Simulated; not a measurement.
# MnH2S2 (model structure): convergence and level of theory in optics

Aim: to see which settings the spectrum of MnH2S2 (model structure) depends on, and what each costs. The structure is a model built here, which may or may not match a known phase.

Calculated with an electronic-structure code; DFT, PBE, plane-wave PAW, default files, scalar-relativistic, independent-particle optical response without local fields.

Most raw output is cut from this account.

## 1. Starting point

The cell holds 5 atoms: 1 Mn, 2 S and 2 H. Its edges and angles: a = 3.935 Å, b = 3.935 Å, c = 33.477 Å, α = 90.0°, β = 90.0°, γ = 120.0°. All O replaced by S in a single layer of MnH2O2. Vacuum lies along c. The height across the vacuum is the one that the program set for its solve, not the one typed.

## 2. Relaxation

Spectra hang on bond lengths, so the cell is first brought to its minimum.

This step: DFT, PBE, plane-wave PAW, default files, scalar-relativistic, relaxation.

Input file input.yaml:

```yaml
crystal:
  lattice:
    - [3.93513514, 0.0, 0.0]
    - [-1.96756757, 3.40792699, 0.0]
    - [0.0, 0.0, 19.99616]
  atoms:
    - { symbol: Mn, position: [0.0, 0.0, 0.5], spin: 4.0 }
    - { symbol: S, position: [0.33333333, 0.66666667, 0.43869214] }
    - { symbol: S, position: [0.66666667, 0.33333333, 0.56130786] }
    - { symbol: H, position: [0.33333333, 0.66666667, 0.37901192] }
    - { symbol: H, position: [0.66666667, 0.33333333, 0.62098808] }
  periodic: [true, true, false]
magnetization:
  spin_polarized: true
kpoints:
  mp_grid: { grid: [8, 8, 1] }
scf:
  occupations: { method: fermi_dirac, width: 0.05 }
hamiltonian:
  xc: pbe
  pseudopotentials: { kind: paw }
output:
  forces: true
  stress: true
relax:
  f_tol: 0.02
  max_steps: 50
  cell: {}
```

The run is started by

```
dft run input.yaml --threads 4 --pin off --max-ram 8192MiB --backend cpu --events-out ev --progress --plain --runs-dir out
```

It took 16 s on 4 threads of Intel Xeon 6975P-C (Granite Rapids), shared host; peak memory 1.1 GiB; 53 s of CPU time.

With the open boundary the program solves in a cell lengthened to 33.5 Å along the normal; volumes below are of that cell.

Relaxation path:

| step | energy less that of the first step (eV) | largest force component (eV/Å) | volume (Å³) |
| --- | --- | --- | --- |
| 1 | 0.0000 | 6.0061 | 448.95 |
| 2 | -0.6611 | 2.4779 | 450.05 |
| 3 | -0.8128 | 0.6090 | 459.19 |
| 4 | -0.8377 | 0.1022 | 456.61 |
| 5 | -0.8381 | 0.0462 | 457.38 |
| 6 | -0.8382 | 0.0013 | 457.37 |
| 7* | -0.8389 | 0.0016 | 457.37 |

Relaxation steps marked * repeat the geometry before them on a plane-wave basis chosen anew for their cell, so energy and pressure can jump there.

Forces are held to the 12 operations that the run works with; a distortion that breaks them can't arise in this run.

| cell as run | before | after | change |
| --- | --- | --- | --- |
| a (Å) | 3.935 | 3.972 | +0.9 % |
| b (Å) | 3.935 | 3.972 | +0.9 % |

The atoms that moved most (Å, along periodic axes as changes of fractional coordinates times the final cell, across vacuum about the mean position):

| atom | dx | dy | dz | length |
| --- | --- | --- | --- | --- |
| H4 | 0.000 | 0.000 | -0.160 | 0.160 |
| H5 | 0.000 | 0.000 | 0.160 | 0.160 |

The relaxed structure:

```xyz
5
Lattice="3.9719 0.0000 0.0000 -1.9859 3.4397 0.0000 0.0000 0.0000 33.4772" Properties=species:S:1:pos:R:3
Mn    0.0000    0.0000    9.9981
S     0.0000    2.2932    8.7722
S     1.9859    1.1466   11.2240
H     0.0000    2.2932    7.4183
H     1.9859    1.1466   12.5778
```

The relaxation ends with a largest force component of 0.0016 eV/Å.

## 3. Spectrum

With the density converged, the vertical transitions are summed over the zone.

This step: DFT, PBE, plane-wave PAW, default files, scalar-relativistic, independent-particle optical response without local fields.

Input file input.yaml:

```yaml
crystal:
  lattice:
    - [3.9718697548, 0.0, 0.0]
    - [-1.9859348774, 3.4397401081, 0.0]
    - [0.0, 0.0, 20.16]
  atoms:
    - { symbol: Mn, position: [0.0, 0.0, 0.5], spin: 4.0 }
    - { symbol: S, position: [0.3333333333, 0.6666666667, 0.4391907078] }
    - { symbol: S, position: [0.6666666667, 0.3333333333, 0.5608092922] }
    - { symbol: H, position: [0.3333333333, 0.6666666667, 0.3720353499] }
    - { symbol: H, position: [0.6666666667, 0.3333333333, 0.6279646501] }
magnetization:
  spin_polarized: true
kpoints:
  mp_grid: { grid: [8, 8, 1] }
scf:
  occupations: { method: gaussian, width: 0.02 }
hamiltonian:
  xc: pbe
  pseudopotentials: { kind: paw }
output:
  optics:
    e_range: [0, 20]
    de: 0.05
    sigma: 0.15
    nscf_kmesh: { grid: [12, 12, 1] }
    bands: { spectra_wanted_up_to: 20 }
```

Elapsed: 24 s, on 4 threads; peak memory 1.8 GiB.

Read-outs, printed or worked out from the files:

| Property | Result |
| --- | --- |
| magnetization | 5 μB |
| absolute magnetization | 5.000 μB |
| site moments | 4.322, 0.02493, 0.02493, 0.009891, 0.009891 μB |
| static polarisability along x | 2.081 Å |
| onset (0.5 % absorbance, or the direct gap if higher) | 2.514 eV |
| strongest absorbance peak | 7.648 eV |
| peak absorbance | 11.37 % |
| least direct gap on the mesh | 1.962 eV |
| bands summed | 111 |
| spectra valid up to | 26.87 eV |
| program's estimate of the k-sum error in Im epsilon | 0.05 % |
| electrons in the f-sum | 17.64 |

The absorbance of the free sheet, E ∥ x or y has structure finer than the step of the table below, so its rows give means over 0.5 eV, whole bins alone (the curve runs from 0 to 20 eV). Peaks (eV: height): 7.65: 11.4, 8.50: 9.61, 10.30: 9.91.

The absorbance of the free sheet, E ∥ x or y by photon energy; means over each step:

| photon energy (eV) | absorbance of the free sheet, E ∥ x or y (%) |
| --- | --- |
| 1.5 | 3.2e-5 |
| 2.0 | 0.0393 |
| 2.5 | 0.806 |
| 3.0 | 3.34 |
| 3.5 | 3.82 |
| 4.0 | 5.69 |
| 4.5 | 5.18 |
| 5.0 | 5.40 |
| 5.5 | 7.54 |
| 6.0 | 8.69 |
| 6.5 | 9.24 |
| 7.0 | 8.86 |
| 7.5 | 10.1 |
| 8.0 | 9.08 |
| 8.5 | 9.04 |
| 9.0 | 9.13 |
| 9.5 | 8.33 |
| 10.0 | 8.77 |
| 10.5 | 8.97 |
| 11.0 | 7.75 |
| 11.5 | 6.72 |
| 12.0 | 6.50 |
| 12.5 | 6.81 |
| 13.0 | 6.46 |
| 13.5 | 6.94 |
| 14.0 | 6.32 |
| 14.5 | 5.58 |
| 15.0 | 4.05 |
| 15.5 | 3.67 |
| 16.0 | 3.43 |
| 16.5 | 3.53 |
| 17.0 | 2.98 |
| 17.5 | 2.68 |
| 18.0 | 2.23 |
| 18.5 | 2.22 |
| 19.0 | 1.76 |
| 19.5 | 1.50 |

## 4. Scissors of 1.5 eV

The gap is opened by hand; the transitions move up and the static response falls.

Edit input.yaml of step 3 so:

```diff
@@ -25,2 +25,3 @@
     sigma: 0.15
+    scissors: 1.5
     nscf_kmesh: { grid: [12, 12, 1] }
```

Elapsed: 23 s, on 4 threads; peak memory 1.7 GiB.

This step gave:

```
static polarisability along x                         : 1.643 Å
onset (0.5 % absorbance, or the direct gap if higher) : 3.961 eV
strongest absorbance peak                             : 9.147 eV
peak absorbance                                       : 13.28 %
least direct gap on the mesh                          : 3.462 eV
bands summed                                          : 101
spectra valid up to                                   : 26.15 eV
electrons in the f-sum                                : 17.39
```

The absorbance of the free sheet has structure finer than the step of the table below, so its rows give means over 1 eV, whole bins alone (the curve runs from 0 to 20 eV). Peaks (eV: height): base run 7.7: 11.4, 8.5: 9.61, 10.3: 9.91; scissors of 1.5 eV 5.5: 8.16, 9.2: 13.3, 10.0: 11.1, 11.8: 11.2.

The runs together. Absorbance of the free sheet against photon energy; means over each step:

| photon energy (eV) | base run (%) | scissors of 1.5 eV (%) |
| --- | --- | --- |
| 1 | 0 | 0 |
| 2 | 0.0723 | 0 |
| 3 | 2.80 | 0.00381 |
| 4 | 5.32 | 1.90 |
| 5 | 5.82 | 5.84 |
| 6 | 8.60 | 6.94 |
| 7 | 8.99 | 8.98 |
| 8 | 9.47 | 11.0 |
| 9 | 9.00 | 11.5 |
| 10 | 8.83 | 10.3 |
| 11 | 7.63 | 9.73 |
| 12 | 6.73 | 9.96 |
| 13 | 6.66 | 7.51 |
| 14 | 6.39 | 7.48 |
| 15 | 4.22 | 7.23 |
| 16 | 3.48 | 6.05 |
| 17 | 3.04 | 4.02 |
| 18 | 2.39 | 3.69 |
| 19 | 1.78 | 2.82 |

The static polarisability goes from 2.08 to 1.64 Å, the least direct gap goes from 1.96 to 3.46 eV, the onset goes from 2.51 to 3.96 eV and the strongest peak goes from 7.65 to 9.15 eV, at about the same cost.

## 5. Functional LDA

Another local or semilocal functional on the same cell shows how much of the result is the choice of functional.

This step: DFT, LDA, plane-wave PAW, default files, scalar-relativistic, independent-particle optical response without local fields.

Edit input.yaml of step 4 so:

```diff
@@ -18,3 +18,3 @@
 hamiltonian:
-  xc: pbe
+  xc: lda
   pseudopotentials: { kind: paw }
@@ -25,3 +25,2 @@
     sigma: 0.15
-    scissors: 1.5
     nscf_kmesh: { grid: [12, 12, 1] }
```

Elapsed: 25 s, on 4 threads; peak memory 1.8 GiB.

Numbers from this step:

- site moments: 4.278, 0.02709, 0.02709, 0.009754, 0.009754 μB
- static polarisability along x: 2.313 Å
- onset (0.5 % absorbance, or the direct gap if higher): 2.190 eV
- strongest absorbance peak: 7.459 eV
- peak absorbance: 11.58 %
- least direct gap on the mesh: 1.864 eV
- bands summed: 111
- spectra valid up to: 26.84 eV
- program's estimate of the k-sum error in Im epsilon: 0.04 %
- electrons in the f-sum: 17.65

The absorbance of the free sheet has structure finer than the step of the table below, so its rows give means over 0.5 eV, whole bins alone (the curve runs from 0 to 20 eV). Peaks (eV: height): base run 7.65: 11.4, 8.50: 9.61, 10.30: 9.91; functional LDA 4.05: 6.40, 7.45: 11.6, 8.30: 9.54, 10.20: 9.66.

The runs together. Absorbance of the free sheet against photon energy; means over each step:

| photon energy (eV) | base run (%) | functional LDA (%) |
| --- | --- | --- |
| 1.5 | 3.2e-5 | 3.4e-4 |
| 2.0 | 0.0393 | 0.176 |
| 2.5 | 0.806 | 2.61 |
| 3.0 | 3.34 | 3.03 |
| 3.5 | 3.82 | 5.27 |
| 4.0 | 5.69 | 6.06 |
| 4.5 | 5.18 | 4.87 |
| 5.0 | 5.40 | 6.35 |
| 5.5 | 7.54 | 7.43 |
| 6.0 | 8.69 | 8.72 |
| 6.5 | 9.24 | 9.55 |
| 7.0 | 8.86 | 9.52 |
| 7.5 | 10.1 | 10.7 |
| 8.0 | 9.08 | 8.27 |
| 8.5 | 9.04 | 8.99 |
| 9.0 | 9.13 | 8.78 |
| 9.5 | 8.33 | 8.17 |
| 10.0 | 8.77 | 8.98 |
| 10.5 | 8.97 | 9.12 |
| 11.0 | 7.75 | 7.15 |
| 11.5 | 6.72 | 6.11 |
| 12.0 | 6.50 | 6.50 |
| 12.5 | 6.81 | 6.65 |
| 13.0 | 6.46 | 6.45 |
| 13.5 | 6.94 | 6.30 |
| 14.0 | 6.32 | 6.33 |
| 14.5 | 5.58 | 4.99 |
| 15.0 | 4.05 | 3.64 |
| 15.5 | 3.67 | 3.66 |
| 16.0 | 3.43 | 3.12 |
| 16.5 | 3.53 | 3.30 |
| 17.0 | 2.98 | 2.93 |
| 17.5 | 2.68 | 2.76 |
| 18.0 | 2.23 | 2.12 |
| 18.5 | 2.22 | 2.07 |
| 19.0 | 1.76 | 1.67 |
| 19.5 | 1.50 | 1.45 |

The static polarisability goes from 2.08 to 2.31 Å, the least direct gap goes from 1.96 to 1.86 eV, the onset goes from 2.51 to 2.19 eV and the strongest peak goes from 7.65 to 7.46 eV, at about the same cost.

## 6. A changed input

In this try the input is made faulty on purpose, to show what that does.

This step: DFT, PBE, plane-wave PAW, default files, scalar-relativistic, independent-particle optical response without local fields.

Edit input.yaml of step 5 so:

```diff
@@ -17,4 +17,5 @@
   occupations: { method: gaussian, width: 0.02 }
+  max_iter: 60
 hamiltonian:
-  xc: lda
+  xc: pbe
   pseudopotentials: { kind: paw }
@@ -23,4 +24,4 @@
     e_range: [0, 20]
-    de: 0.05
-    sigma: 0.15
+    de: 1.0
+    sigma: 0.05
     nscf_kmesh: { grid: [12, 12, 1] }
```

It took 24 s on 4 threads; peak memory 1.8 GiB.

The run finished. A setting was moved off its sound value on purpose, so it serves as a test and not as the result.

The fault put into the input: rows far coarser than the lines (output.optics.de = 1.0 and output.optics.sigma = 0.05).

The cure is to go back to the base run's input.

## 7. Open boundary along the normal

A sheet's results per area should not hang on the cell's height; this step tests that.

Edit input.yaml of step 6 so:

```diff
@@ -11,2 +11,3 @@
     - { symbol: H, position: [0.6666666667, 0.3333333333, 0.6279646501] }
+  periodic: [true, true, false]
 magnetization:
@@ -17,3 +18,2 @@
   occupations: { method: gaussian, width: 0.02 }
-  max_iter: 60
 hamiltonian:
@@ -24,4 +24,4 @@
     e_range: [0, 20]
-    de: 1.0
-    sigma: 0.05
+    de: 0.05
+    sigma: 0.15
     nscf_kmesh: { grid: [12, 12, 1] }
```

Wall time 56 s (4 threads); peak memory 2.6 GiB; 3.5 min of CPU time.

Read-outs, printed or worked out from the files:

| Property | Result |
| --- | --- |
| site moments | 4.322, 0.02493, 0.02493, 0.009891, 0.009891 μB |
| static polarisability along x | 2.081 Å |
| onset (0.5 % absorbance, or the direct gap if higher) | 2.514 eV |
| strongest absorbance peak | 7.637 eV |
| peak absorbance | 11.00 % |
| least direct gap on the mesh | 1.963 eV |
| bands summed | 161 |
| spectra valid up to | 27.37 eV |
| electrons in the f-sum | 17.70 |

The absorbance of the free sheet has structure finer than the step of the table below, so its rows give means over 0.5 eV, whole bins alone (the curve runs from 0 to 20 eV). Peaks (eV: height): base run 7.65: 11.4, 8.50: 9.61, 10.30: 9.91; open boundary along the normal 7.65: 11.0, 8.50: 9.65, 10.30: 9.35.

The runs together. The absorbance of the free sheet by photon energy; means over each step:

| photon energy (eV) | base run (%) | open boundary along the normal (%) |
| --- | --- | --- |
| 1.5 | 3.2e-5 | 3.1e-5 |
| 2.0 | 0.0393 | 0.0391 |
| 2.5 | 0.806 | 0.807 |
| 3.0 | 3.34 | 3.34 |
| 3.5 | 3.82 | 3.82 |
| 4.0 | 5.69 | 5.70 |
| 4.5 | 5.18 | 5.19 |
| 5.0 | 5.40 | 5.34 |
| 5.5 | 7.54 | 7.60 |
| 6.0 | 8.69 | 8.68 |
| 6.5 | 9.24 | 9.23 |
| 7.0 | 8.86 | 8.89 |
| 7.5 | 10.1 | 10.0 |
| 8.0 | 9.08 | 9.12 |
| 8.5 | 9.04 | 9.16 |
| 9.0 | 9.13 | 8.83 |
| 9.5 | 8.33 | 8.65 |
| 10.0 | 8.77 | 8.73 |
| 10.5 | 8.97 | 8.84 |
| 11.0 | 7.75 | 7.70 |
| 11.5 | 6.72 | 6.91 |
| 12.0 | 6.50 | 6.54 |
| 12.5 | 6.81 | 6.63 |
| 13.0 | 6.46 | 6.55 |
| 13.5 | 6.94 | 6.96 |
| 14.0 | 6.32 | 6.29 |
| 14.5 | 5.58 | 5.54 |
| 15.0 | 4.05 | 4.04 |
| 15.5 | 3.67 | 3.71 |
| 16.0 | 3.43 | 3.59 |
| 16.5 | 3.53 | 3.27 |
| 17.0 | 2.98 | 3.01 |
| 17.5 | 2.68 | 2.80 |
| 18.0 | 2.23 | 2.24 |
| 18.5 | 2.22 | 2.08 |
| 19.0 | 1.76 | 1.83 |
| 19.5 | 1.50 | 1.50 |

The static polarisability stays at 2.08 Å, the least direct gap stays at 1.96 eV, the onset stays at 2.51 eV and the strongest peak hardly moves (7.648 to 7.637 eV), at 2.3 times the base run's time.

## 8. Settings drawn wide

A run with unusual but legal settings.

Edit input.yaml of step 7 so:

```diff
@@ -11,3 +11,2 @@
     - { symbol: H, position: [0.6666666667, 0.3333333333, 0.6279646501] }
-  periodic: [true, true, false]
 magnetization:
@@ -18,2 +17,3 @@
   occupations: { method: gaussian, width: 0.02 }
+  initial_density: { chi_scale: 0.0 }
 hamiltonian:
@@ -28 +28,3 @@
     bands: { spectra_wanted_up_to: 20 }
+basis:
+  ecutrho_ratio: 8
```

Elapsed: 25 s, on 4 threads; peak memory 1.9 GiB; 96 s of CPU time.

Read-outs, printed or worked out from the files:

* strongest absorbance peak: 7.650 eV
* peak absorbance: 11.35 %
* least direct gap on the mesh: 1.962 eV
* bands summed: 111
* spectra valid up to: 26.90 eV
* program's estimate of the k-sum error in Im epsilon: 0.05 %
* electrons in the f-sum: 17.65

The absorbance of the free sheet has structure finer than the step of the table below, so its rows give means over 0.5 eV, whole bins alone (the curve runs from 0 to 20 eV). Peaks (eV: height): base run 7.65: 11.4, 8.50: 9.61, 10.30: 9.91; settings drawn wide 7.65: 11.3, 8.50: 9.60, 10.30: 9.89.

The runs together. The absorbance of the free sheet by photon energy; means over each step:

| photon energy (eV) | base run (%) | settings drawn wide (%) |
| --- | --- | --- |
| 1.5 | 3.2e-5 | 3.2e-5 |
| 2.0 | 0.0393 | 0.0394 |
| 2.5 | 0.806 | 0.807 |
| 3.0 | 3.34 | 3.34 |
| 3.5 | 3.82 | 3.82 |
| 4.0 | 5.69 | 5.69 |
| 4.5 | 5.18 | 5.18 |
| 5.0 | 5.40 | 5.38 |
| 5.5 | 7.54 | 7.58 |
| 6.0 | 8.69 | 8.66 |
| 6.5 | 9.24 | 9.24 |
| 7.0 | 8.86 | 8.86 |
| 7.5 | 10.1 | 10.1 |
| 8.0 | 9.08 | 9.09 |
| 8.5 | 9.04 | 9.04 |
| 9.0 | 9.13 | 9.12 |
| 9.5 | 8.33 | 8.35 |
| 10.0 | 8.77 | 8.74 |
| 10.5 | 8.97 | 9.00 |
| 11.0 | 7.75 | 7.74 |
| 11.5 | 6.72 | 6.74 |
| 12.0 | 6.50 | 6.47 |
| 12.5 | 6.81 | 6.83 |
| 13.0 | 6.46 | 6.46 |
| 13.5 | 6.94 | 6.94 |
| 14.0 | 6.32 | 6.31 |
| 14.5 | 5.58 | 5.59 |
| 15.0 | 4.05 | 4.05 |
| 15.5 | 3.67 | 3.68 |
| 16.0 | 3.43 | 3.42 |
| 16.5 | 3.53 | 3.52 |
| 17.0 | 2.98 | 2.99 |
| 17.5 | 2.68 | 2.68 |
| 18.0 | 2.23 | 2.22 |
| 18.5 | 2.22 | 2.23 |
| 19.0 | 1.76 | 1.76 |
| 19.5 | 1.50 | 1.50 |

The static polarisability stays at 2.08 Å, the least direct gap stays at 1.96 eV, the onset stays at 2.51 eV and the strongest peak stays at 7.65 eV, at about the same cost.

## 9. Cost and result

Missteps, static runs and runs along another axis are left out of this table.

Times are for 4 threads of Intel Xeon 6975P-C (Granite Rapids), shared host. Results by setting:

| no. | run | static polarisability along x (Å) | least direct gap on the mesh (eV) | onset (0.5 % absorbance, or the direct gap if higher) (eV) | strongest absorbance peak (eV) | time | memory (GiB) |
| --- | --- | --- | --- | --- | --- | --- | --- |
| 1 | spectrum | 2.081 | 1.962 | 2.514 | 7.648 | 24 s | 1.8 |
| 2 | scissors of 1.5 eV | 1.643 | 3.462 | 3.961 | 9.147 | 23 s | 1.7 |
| 3 | functional LDA | 2.313 | 1.864 | 2.190 | 7.459 | 25 s | 1.8 |
| 4 | open boundary along the normal | 2.081 | 1.963 | 2.514 | 7.637 | 56 s | 2.6 |
| 5 | settings drawn wide | 2.081 | 1.962 | 2.514 | 7.650 | 25 s | 1.9 |

## 10. What came out

```yaml
static_polarisability_along_x: 2.08 Å
onset_0p5_absorbance_or_the_direct_gap_if_higher: 2.51 eV
strongest_absorbance_peak: 7.65 eV
peak_absorbance: 11.4 %
```

**Reading.** The static polarisability, missteps apart, moves most in “scissors of 1.5 eV” (-21 %) and “functional LDA” (+11 %). It changes by under 1 % in “settings drawn wide” and “open boundary along the normal”. The absorbance passes 0.5 % only at 2.51 eV, 0.55 eV above the least direct gap: the lowest transitions are weak or forbidden for this polarisation, or few states take part. Across the runs of step 9 the static polarisability along x runs from 1.64 Å (scissors of 1.5 eV) to 2.31 Å (functional LDA), while the wall time spans a factor of 2.4. Excitons and phonon-assisted transitions are missing, and so are local fields; PBE gaps are as a rule too small, which pulls the onset down and the polarisability up. In the base run ε includes the program's bounded estimate of what the bands above those summed add. The magnetic state comes from one start and need not be the lowest. In the base run the cell is 20.2 Å high, and the in-plane polarisability is (ε − 1) times that height over 4π; a run in another cell uses its own height.

[Logs are printed without paths, hosts, clocks, repeated set-up lines and the standing remarks that a program may print on its own settings, such as how far it seeks lower states.]

[Hosts, paths, dates, database ids (printed as entryN), source tags and the programs' standing remarks are cut or masked in the printed files.]
